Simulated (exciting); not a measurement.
# Electron–core-hole interaction in the S K spectrum of SnS2 (Berndtite-2T), part 2 of 2

Wanted: the near-edge spectrum and the bound core excitons at the S K edge of SnS2 (Berndtite-2T).

exciting sodium; X-ray absorption, core-level Bethe-Salpeter equation, exchange and statically screened direct term, Tamm-Dancoff, all-electron LAPW+lo PBEsol.

So far. Step 6 (Exchange alone): Maxima (height): 1.1 eV (0.61), 5.0 eV (0.80), 8.7 eV (0.46), 17.4 eV (0.34) and 18.4 eV (0.36). The spectrum is that of the independent-particle run within 1 %. Step 7 (Direct term alone): Maxima (height): -0.3 eV (1.00), 3.3 eV (0.79), 7.9 eV (0.45) and 16.9 eV (0.28). The spectrum is that of the singlet run within 1 %.

The database entry behind the starting cell differs from later determinations by our own check (c about 0.5 % short), so it need not match the best structure at ambient conditions.

**9. Coarser mesh**

Changed against the first singlet run: k mesh from 5×5×2 to 3×3×1.

Input file input.xml:

```
<input>
  <title>SnS2</title>
  <structure speciespath="." autormt="false" epslat="1.0e-5">
    <crystal>
      <basevect>6.8767133663 0.0000000000 0.0000000000</basevect>
      <basevect>-3.4383566831 5.9554084698 0.0000000000</basevect>
      <basevect>0.0000000000 0.0000000000 11.0889128973</basevect>
    </crystal>
    <species speciesfile="Sn.xml" rmt="2.300">
      <atom coord="0.0000000000 0.0000000000 0.0000000000"/>
    </species>
    <species speciesfile="S.xml" rmt="2.300">
      <atom coord="0.6666666667 0.3333333333 0.7500000000"/>
      <atom coord="0.3333333333 0.6666666667 0.2500000000"/>
    </species>
  </structure>
  <groundstate do="skip" xctype="GGA_PBE_SOL" ngridk="5 5 2" rgkmax="7" gmaxvr="14" nempty="8" swidth="0.001" maxscl="100" epsengy="1e-5"/>
  <xs xstype="BSE" ngridk="3 3 1" ngridq="3 3 1" vkloff="0.097 0.273 0.493" rgkmax="7" nempty="29" gqmax="3" lmaxapwwf="5" lmaxemat="2" broad="0.01654" tevout="true">
    <energywindow intv="87.604 89.221" points="439"/>
    <screening screentype="full" nempty="50"/>
    <BSE xas="true" xasspecies="2" xasatom="1" xasedge="K" bsetype="singlet" nstlxas="1 25"/>
    <qpointset>
      <qpoint>0 0 0</qpoint>
    </qpointset>
    <plan>
      <doonly task="xsgeneigvec"/>
      <doonly task="writepmatxs"/>
      <doonly task="scrgeneigvec"/>
      <doonly task="scrwritepmat"/>
      <doonly task="screen"/>
      <doonly task="scrcoulint"/>
      <doonly task="exccoulint"/>
    </plan>
  </xs>
</input>
```

Input file input.xml for the last start (plan only):

```
  <plan>
    <doonly task="bse"/>
  </plan>
```

Launch:

```bash
$ OMP_NUM_THREADS=1 mpirun -n 2 exciting
$ OMP_NUM_THREADS=2 exciting
```

Numbers of over 12 decimals in the logs are rounded to 6 here.

Log:

```text
| EXCITING SODIUM started for task xsgeneigvec ( 301)                          =
One-shot GS runs for BSE calculations
One-shot GS runs for k+qmt/2 grids
Info(xsgeneigvec): Generating eigenvectors for Q-point      1
Info(xsgeneigvec): Generation of eigenvectors finished
| EXCITING SODIUM started for task writepmatxs ( 320)                          =
Info(writepmatxs): Momentum matrix elements finished
| EXCITING SODIUM started for task scrgeneigvec ( 401)                         =
One-shot GS runs for BSE calculations
One-shot GS runs for k+qmt/2 grids
[...]
Info(setup_bse_block): Setting up RR part of hamiltonian
Info(setup_bse_block): Singlet spin state
Info(bse): Diagonalizing RR Hamiltonian (TDA)
Info(bse): Invoking Lapack routine ZHEEVR
       450 eigen solutions found in the interval:
         i1=       1 i2=     450
Info(bse): Writing excition energies and oscillator strengths to text file.
Info(makespectrum_dist): Making spectrum using formula for coupling with time reversed AR basis.
Info(makespectrum_dist): Using formalism for vanishing momentum transfer.
Info(writederived): Writing quantities derived from the macroscopic dielectric function.
Info(bselauncher): Spectrum finished for iqmt=  1
Info(bselauncher): All done for BSE type singlet
```

The job ended after 2.4 min (2 MPI ranks of Arm Neoverse V1, shared host).

These settings are cheaper. The spectrum differs from the singlet run by 15 % r.m.s. The highest maximum lies at 0.0 eV (0.97), against -0.3 eV (1.00). The first bright state moves from -0.49 to -0.66 eV. The lowest bare transition of this run lies at 0.14 eV, against 0.00. A coarse mesh samples few band energies, and it inflates the long-range part of the attraction.

| E (eV) | first run | this run |
| --- | --- | --- |
| -4.0 | 0.03 | 0.03 |
| -3.0 | 0.05 | 0.05 |
| -2.0 | 0.10 | 0.10 |
| -1.0 | 0.38 | 0.42 |
| 0.0 | 0.90 | 0.97 |
| 1.0 | 0.45 | 0.47 |
| 2.0 | 0.32 | 0.37 |
| 3.0 | 0.68 | 0.68 |
| 4.0 | 0.68 | 0.60 |
| 5.0 | 0.42 | 0.31 |
| 6.0 | 0.22 | 0.23 |
| 7.0 | 0.32 | 0.37 |
| 8.0 | 0.45 | 0.51 |
| 9.0 | 0.32 | 0.34 |
| 10.0 | 0.25 | 0.32 |
| 11.0 | 0.22 | 0.19 |
| 12.0 | 0.23 | 0.16 |
| 13.0 | 0.20 | 0.23 |
| 14.0 | 0.25 | 0.31 |
| 15.0 | 0.26 | 0.24 |
| 16.0 | 0.27 | 0.21 |
| 17.0 | 0.28 | 0.24 |
| 18.0 | 0.25 | 0.30 |
| 19.0 | 0.21 | 0.22 |

**10. The levels of theory side by side**

| level | curve passes 0.15 (eV) | highest maximum (eV) | its height |
| --- | --- | --- | --- |
| IP | -0.2 | 5.0 | 0.80 |
| RPA | -0.2 | 5.0 | 0.80 |
| direct only | -1.6 | -0.3 | 1.00 |
| singlet | -1.6 | -0.3 | 1.00 |

| E (eV) | IP | RPA | direct only | singlet |
| --- | --- | --- | --- | --- |
| -4.0 | 0.01 | 0.01 | 0.03 | 0.03 |
| -3.0 | 0.02 | 0.02 | 0.05 | 0.05 |
| -2.0 | 0.03 | 0.03 | 0.10 | 0.10 |
| -1.0 | 0.06 | 0.06 | 0.38 | 0.38 |
| 0.0 | 0.22 | 0.22 | 0.91 | 0.90 |
| 1.0 | 0.59 | 0.58 | 0.45 | 0.45 |
| 2.0 | 0.25 | 0.25 | 0.32 | 0.32 |
| 3.0 | 0.24 | 0.24 | 0.68 | 0.68 |
| 4.0 | 0.50 | 0.50 | 0.68 | 0.68 |
| 5.0 | 0.79 | 0.79 | 0.42 | 0.42 |
| 6.0 | 0.48 | 0.48 | 0.22 | 0.22 |
| 7.0 | 0.24 | 0.24 | 0.32 | 0.32 |
| 8.0 | 0.34 | 0.34 | 0.45 | 0.45 |
| 9.0 | 0.43 | 0.43 | 0.32 | 0.32 |
| 10.0 | 0.38 | 0.38 | 0.25 | 0.25 |
| 11.0 | 0.30 | 0.30 | 0.22 | 0.22 |
| 12.0 | 0.27 | 0.27 | 0.23 | 0.23 |
| 13.0 | 0.26 | 0.26 | 0.20 | 0.20 |
| 14.0 | 0.24 | 0.24 | 0.25 | 0.25 |
| 15.0 | 0.30 | 0.30 | 0.26 | 0.26 |
| 16.0 | 0.31 | 0.31 | 0.27 | 0.27 |
| 17.0 | 0.33 | 0.33 | 0.28 | 0.28 |
| 18.0 | 0.34 | 0.34 | 0.25 | 0.25 |
| 19.0 | 0.32 | 0.32 | 0.21 | 0.21 |

**11. Summary of results**

```
absorber and edge   : S K, atom 2
surroundings        : nearest neighbours 3 Sn at 2.56 Å (site symmetry 3m)
first bright state  : -0.49 eV from the Kohn–Sham onset, on this mesh
highest maximum     : -0.3 eV
cost of the BSE run : 14 min on 2 MPI ranks of Arm Neoverse V1, shared host; the last task ran on as many threads
```

**Reading.** Is a core exciton bound? Undecided on this mesh: the first bright state (over 5 % of the brightest) lies at -0.49 eV from the Kohn–Sham onset. Exchange alone changes the independent-particle spectrum by 0.1 % r.m.s. Leaving exchange out of the full kernel changes the spectrum by 0.1 % r.m.s. Binding energies aren't converged on 50 k points, and fine structure above the first lines is partly noise of the mesh. The kernel cutoff is low for a compact core orbital, so the effect of exchange is a lower bound. The zero comes from the shifted mesh, which comes near the band minimum without meeting it. The Kohn–Sham onset, 2396 eV, is no photon energy (tabulated edge of the element: 2472 eV): the scale needs a rigid shift. No quasiparticle correction widens the gap or stretches the bands. Vibrations and energy-dependent lifetimes are left out. The structure is a published determination, not relaxed.

[Banner, clock and machine lines of the logs are left out without a mark of their own.]

[Logs are printed without paths, hosts, clocks, repeated set-up lines and the standing remarks that a program may print on its own settings, such as how far it seeks lower states.]

[Hosts, paths, dates, database ids (printed as entryN), source tags and the programs' standing remarks are cut or masked in the printed files.]
